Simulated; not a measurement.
## MnCuAs: parallel and opposed starts

Does MnCuAs prefer parallel or opposed moments?

Main program and level: unnamed code; PBE; plane-wave spin-polarised DFT, collinear, default PAW files, self-consistent single point.

This is a report of a sequence of runs, with most program output left out.

In doubt: warnings of the run leave room for a lower electronic state (steps 2, 4, 5, 6, 7), so energies may not be the lowest and differences between runs may mislead.

## (1) Starting point

It takes space group P4/nmm (No. 129, tetragonal). The conventional cell has a = 3.699 Å, b = 3.699 Å, c = 6.408 Å, α = 90.00°, β = 90.00°, γ = 90.00°. Nearest to Mn lie 5 As at 2.49 to 2.64 Å and 4 Cu at 2.84 Å. Nearest to Cu lie 4 As at 2.56 Å and 4 Cu at 2.62 Å and 4 Mn at 2.84 Å. As has 5 Mn at 2.49 to 2.64 Å and 4 Cu at 2.56 Å nearest. Farther neighbours are not listed.

As a file:

```cif
data_structure
_symmetry_space_group_name_H-M 'P 1'
_symmetry_Int_Tables_number 1
_cell_length_a 3.6995
_cell_length_b 3.6995
_cell_length_c 6.4084
_cell_angle_alpha 90.000
_cell_angle_beta 90.000
_cell_angle_gamma 90.000
_cell_volume 87.71
loop_
_atom_site_label
_atom_site_type_symbol
_atom_site_fract_x
_atom_site_fract_y
_atom_site_fract_z
_atom_site_occupancy
Mn1 Mn 0.00000 0.50000 0.16402 1
Mn2 Mn 0.50000 0.00000 0.83598 1
Cu3 Cu 0.00000 0.00000 0.50000 1
Cu4 Cu 0.50000 0.50000 0.50000 1
As5 As 0.00000 0.50000 0.77625 1
As6 As 0.50000 0.00000 0.22375 1
```

## (2) Run 1 (ferro ++)

The first start has every moment pointing the same way.

input.yaml reads:

```yaml
crystal:
  lattice:
    - [3.699491, 0.0, 0.0]
    - [0.0, 3.699491, 0.0]
    - [0.0, 0.0, 6.408422]
  atoms:
    - { symbol: Mn, position: [0.0, 0.5, 0.16402], spin: 3.5 }
    - { symbol: Mn, position: [0.5, 0.0, 0.83598], spin: 3.5 }
    - { symbol: Cu, position: [0.0, 0.0, 0.5] }
    - { symbol: Cu, position: [0.5, 0.5, 0.5] }
    - { symbol: As, position: [0.0, 0.5, 0.776246] }
    - { symbol: As, position: [0.5, 0.0, 0.223754] }
magnetization:
  spin_polarized: true
kpoints:
  mp_grid: { grid: [10, 10, 6] }
hamiltonian:
  xc: pbe
scf:
  occupations: { method: fermi_dirac, width: 0.1 }
checkpoint:
  write: ground.run
  compress: false
  write_wavefunctions: false
  write_every: 100000
```

On the command line:

```
> dft run input.yaml --threads 4 --pin off --max-ram 8192MiB --backend cpu --events-out ev --progress --plain --runs-dir out
```

Elapsed: 19 s, on 4 threads of Arm Neoverse V2, shared host; peak memory 0.93 GiB.

Site moment by atom:

| atom | site moment (μB) |
| --- | --- |
| Mn1 | 3.37 |
| Mn2 | 3.37 |
| Cu3 | 0.04 |
| Cu4 | 0.04 |
| As5 | -0.03 |
| As6 | -0.03 |

The run ends ferromagnetic, with moments up to 3.37 μB.

## (3) Start 2: antiferro +−

Opposed moments come next; the k mesh has the same density, so that energies compare.

Edit input.yaml of step 2 so:

```diff
@@ -7,3 +7,3 @@
     - { symbol: Mn, position: [0.0, 0.5, 0.16402], spin: 3.5 }
-    - { symbol: Mn, position: [0.5, 0.0, 0.83598], spin: 3.5 }
+    - { symbol: Mn, position: [0.5, 0.0, 0.83598], spin: -3.5 }
     - { symbol: Cu, position: [0.0, 0.0, 0.5] }
```

Wall time 32 s (4 threads); peak memory 0.9 GiB; 2.1 min of CPU time.

Site moment by atom:

| atom | site moment (μB) |
| --- | --- |
| Mn1 | 3.37 |
| Mn2 | -3.37 |
| Cu3 | 0.00 |
| Cu4 | 0.00 |
| As5 | 0.00 |
| As6 | 0.00 |

The run ends antiferromagnetic, with moments up to 3.37 μB, 49.1 meV an atom below the first run in free energy.

## (4) Run 3 (antiferro q=(0,0,1/2) +−+−)

Wavevectors q are in fractions of the reciprocal vectors of the first cell as typed.

This order needs a doubled cell of 12 atoms.

input.yaml, the sections that differ from step 3:

```yaml
crystal:
  lattice:
    - [3.699491, 0.0, 0.0]
    - [0.0, 3.699491, 0.0]
    - [0.0, 0.0, 12.816844]
  atoms:
    - { symbol: Mn, position: [0.0, 0.5, 0.08201], spin: 3.5 }
    - { symbol: Mn, position: [0.0, 0.5, 0.58201], spin: -3.5 }
    - { symbol: Mn, position: [0.5, 0.0, 0.41799], spin: 3.5 }
    - { symbol: Mn, position: [0.5, 0.0, 0.91799], spin: -3.5 }
    - { symbol: Cu, position: [0.0, 0.0, 0.25] }
    - { symbol: Cu, position: [0.0, 0.0, 0.75] }
    - { symbol: Cu, position: [0.5, 0.5, 0.25] }
    - { symbol: Cu, position: [0.5, 0.5, 0.75] }
    - { symbol: As, position: [0.0, 0.5, 0.388123] }
    - { symbol: As, position: [0.0, 0.5, 0.888123] }
    - { symbol: As, position: [0.5, 0.0, 0.111877] }
    - { symbol: As, position: [0.5, 0.0, 0.611877] }
kpoints:
  mp_grid: { grid: [10, 10, 3] }
# magnetization, hamiltonian, scf, checkpoint: as in step 3
```

Wall time 31 s (4 threads); peak memory 1.6 GiB; 2 min of CPU time.

Site moment by atom:

| atom | site moment (μB) |
| --- | --- |
| Mn1 | 3.38 |
| Mn2 | -3.38 |
| Mn3 | 3.38 |
| Mn4 | -3.38 |
| Cu5 | 0.04 |
| Cu6 | -0.04 |
| Cu7 | 0.04 |
| Cu8 | -0.04 |
| As9 | 0.02 |
| As10 | -0.02 |
| As11 | 0.02 |
| As12 | -0.02 |

The run ends antiferromagnetic, with moments up to 3.38 μB, 39.1 meV an atom below the first run in free energy.

## (5) Start 4: antiferro q=(1/2,1/2,1/2) +−+−

The density is converged from the given moments; the state reached depends on that start.

This order needs a doubled cell of 12 atoms.

This run holds the same structure in another cell (a 3.699 → 7.399 Å, b 3.699 → 5.232 Å, c 12.817 → 7.400 Å, α 90.0 → 69.3°, β 90.0 → 60.0°, γ 90.0 → 45.0°).

input.yaml reads:

```yaml
crystal:
  lattice:
    - [7.398982, 0.0, 0.0]
    - [3.699491, 3.699491, 0.0]
    - [3.699491, 0.0, 6.408422]
  atoms:
    - { symbol: Mn, position: [0.66799, 0.5, 0.16402], spin: 3.5 }
    - { symbol: Mn, position: [0.16799, 0.5, 0.16402], spin: -3.5 }
    - { symbol: Mn, position: [0.83201, 0.0, 0.83598], spin: 3.5 }
    - { symbol: Mn, position: [0.33201, 0.0, 0.83598], spin: -3.5 }
    - { symbol: Cu, position: [0.75, 0.0, 0.5] }
    - { symbol: Cu, position: [0.25, 0.0, 0.5] }
    - { symbol: Cu, position: [0.75, 0.5, 0.5] }
    - { symbol: Cu, position: [0.25, 0.5, 0.5] }
    - { symbol: As, position: [0.361877, 0.5, 0.776246] }
    - { symbol: As, position: [0.861877, 0.5, 0.776246] }
    - { symbol: As, position: [0.138123, 0.0, 0.223754] }
    - { symbol: As, position: [0.638123, 0.0, 0.223754] }
magnetization:
  spin_polarized: true
kpoints:
  mp_grid: { grid: [10, 10, 10] }
hamiltonian:
  xc: pbe
scf:
  occupations: { method: fermi_dirac, width: 0.1 }
checkpoint:
  write: ground.run
  compress: false
  write_wavefunctions: false
  write_every: 100000
```

Elapsed: 2 min, on 4 threads; peak memory 4.1 GiB.

The run ends antiferromagnetic, with moments up to 3.36 μB, 23.9 meV an atom below the first run in free energy.

## (6) Start 5: antiferro q=(0,1/2,1/2) +−+−

The cell is doubled to 12 atoms to hold this order.

This run holds the same structure in another cell (a 7.399 → 3.699 Å, b 5.232 → 7.399 Å, α 69.3 → 60.0°, β 60.0 → 90.0°, γ 45.0 → 90.0°).

input.yaml, the sections that differ from step 5:

```yaml
crystal:
  lattice:
    - [3.699491, 0.0, 0.0]
    - [0.0, 7.398982, 0.0]
    - [0.0, 3.699491, 6.408422]
  atoms:
    - { symbol: Mn, position: [0.0, 0.16799, 0.16402], spin: 3.5 }
    - { symbol: Mn, position: [0.0, 0.66799, 0.16402], spin: -3.5 }
    - { symbol: Mn, position: [0.5, 0.58201, 0.83598], spin: 3.5 }
    - { symbol: Mn, position: [0.5, 0.08201, 0.83598], spin: -3.5 }
    - { symbol: Cu, position: [0.0, 0.75, 0.5] }
    - { symbol: Cu, position: [0.0, 0.25, 0.5] }
    - { symbol: Cu, position: [0.5, 0.0, 0.5] }
    - { symbol: Cu, position: [0.5, 0.5, 0.5] }
    - { symbol: As, position: [0.0, 0.861877, 0.776246] }
    - { symbol: As, position: [0.0, 0.361877, 0.776246] }
    - { symbol: As, position: [0.5, 0.888123, 0.223754] }
    - { symbol: As, position: [0.5, 0.388123, 0.223754] }
kpoints:
  mp_grid: { grid: [10, 6, 6] }
# magnetization, hamiltonian, scf, checkpoint: as in step 5
```

Run time: 89 s. Hardware: 4 threads; peak memory 3.2 GiB; 5.8 min of CPU time.

The run ends antiferromagnetic, with moments up to 3.36 μB, 6.64 meV an atom below the first run in free energy.

## (7) Start 6: antiferro q=(0,1/2,0) +−+−

This order needs a doubled cell of 12 atoms.

This run holds the same structure in another cell (c 7.400 → 6.408 Å, α 60.0 → 90.0°).

input.yaml, the sections that differ from step 6:

```yaml
crystal:
  lattice:
    - [3.699491, 0.0, 0.0]
    - [0.0, 7.398982, 0.0]
    - [0.0, 0.0, 6.408422]
  atoms:
    - { symbol: Mn, position: [0.0, 0.25, 0.16402], spin: 3.5 }
    - { symbol: Mn, position: [0.0, 0.75, 0.16402], spin: -3.5 }
    - { symbol: Mn, position: [0.5, 0.0, 0.83598], spin: 3.5 }
    - { symbol: Mn, position: [0.5, 0.5, 0.83598], spin: -3.5 }
    - { symbol: Cu, position: [0.0, 0.0, 0.5] }
    - { symbol: Cu, position: [0.0, 0.5, 0.5] }
    - { symbol: Cu, position: [0.5, 0.25, 0.5] }
    - { symbol: Cu, position: [0.5, 0.75, 0.5] }
    - { symbol: As, position: [0.0, 0.25, 0.776246] }
    - { symbol: As, position: [0.0, 0.75, 0.776246] }
    - { symbol: As, position: [0.5, 0.0, 0.223754] }
    - { symbol: As, position: [0.5, 0.5, 0.223754] }
kpoints:
  mp_grid: { grid: [10, 5, 6] }
# magnetization, hamiltonian, scf, checkpoint: as in step 6
```

Run time: 70 s. Hardware: 4 threads; peak memory 2.6 GiB; 4.6 min of CPU time.

The run ends antiferromagnetic, with moments up to 3.35 μB, 0.0740 meV an atom above the first run in free energy.

## (8) The states side by side

Lowest of the starts tried; no proof of the ground state. Ranking, by row:

| typed order | final state | order kept | energy over the lowest (meV an atom) | energy (meV a magnetic atom) | largest moment (μB) | net moment (μB a cell) | atoms |
| --- | --- | --- | --- | --- | --- | --- | --- |
| antiferro +- | antiferromagnetic | yes | 0 | 0 | 3.366 | 0 | 6 |
| antiferro q=(0,0,1/2) +-+- | antiferromagnetic | yes | 10.08 | 30.24 | 3.378 | 0 | 12 |
| antiferro q=(1/2,1/2,1/2) +-+- | antiferromagnetic | yes | 25.19 | 75.58 | 3.365 | 0 | 12 |
| antiferro q=(0,1/2,1/2) +-+- | antiferromagnetic | yes | 42.5 | 127.5 | 3.355 | 0 | 12 |
| ferro ++ | ferromagnetic | yes | 49.14 | 147.4 | 3.373 | 7.158 | 6 |
| antiferro q=(0,1/2,0) +-+- | antiferromagnetic | yes | 49.21 | 147.6 | 3.349 | 0 | 12 |

## (9) What came out

| Quantity | Value |
| --- | --- |
| lowest state found | antiferromagnetic (typed antiferro +−) |
| largest site moment in that state | 3.37 μB |
| net moment a cell in that state | 0 μB |
| next state | antiferromagnetic, 30.2 meV a magnetic atom higher |

What this shows: Of the runs that finished, the antiferromagnetic state from the start «antiferro +−» lies lowest, with moments up to 3.37 μB, 30 meV a magnetic atom below the next, another antiferromagnetic state. The moments on Mn change by no more than 1 % between the orders, so they keep their size.

Caveats: The k meshes of the cells are not all equivalent, which blurs small differences. Only free energies at a smearing of 0.1 eV are compared; with states at the Fermi level the differences shift at zero width. Only 6 distinct end states were reached, which is no proof of the ground state: further patterns and wavevectors are not in the ranking. The cell is a computed entry of a database, at its computed volume; whether it is the phase that this substance takes at low temperature was not checked, so the results belong to this structure alone.

[Logs and program files are shortened in this print: banners, set-up blocks, solver, clock and traceback lines can be left out without a mark of their own.]

[Logs are printed without paths, hosts, clocks, repeated set-up lines and the standing remarks that a program may print on its own settings, such as how far it seeks lower states.]

[Hosts, paths, dates, database ids (printed as entryN), source tags and the programs' standing remarks are cut or masked in the printed files.]

[Where a cell is said to come from a database of computed structures, the database is the Materials Project.]
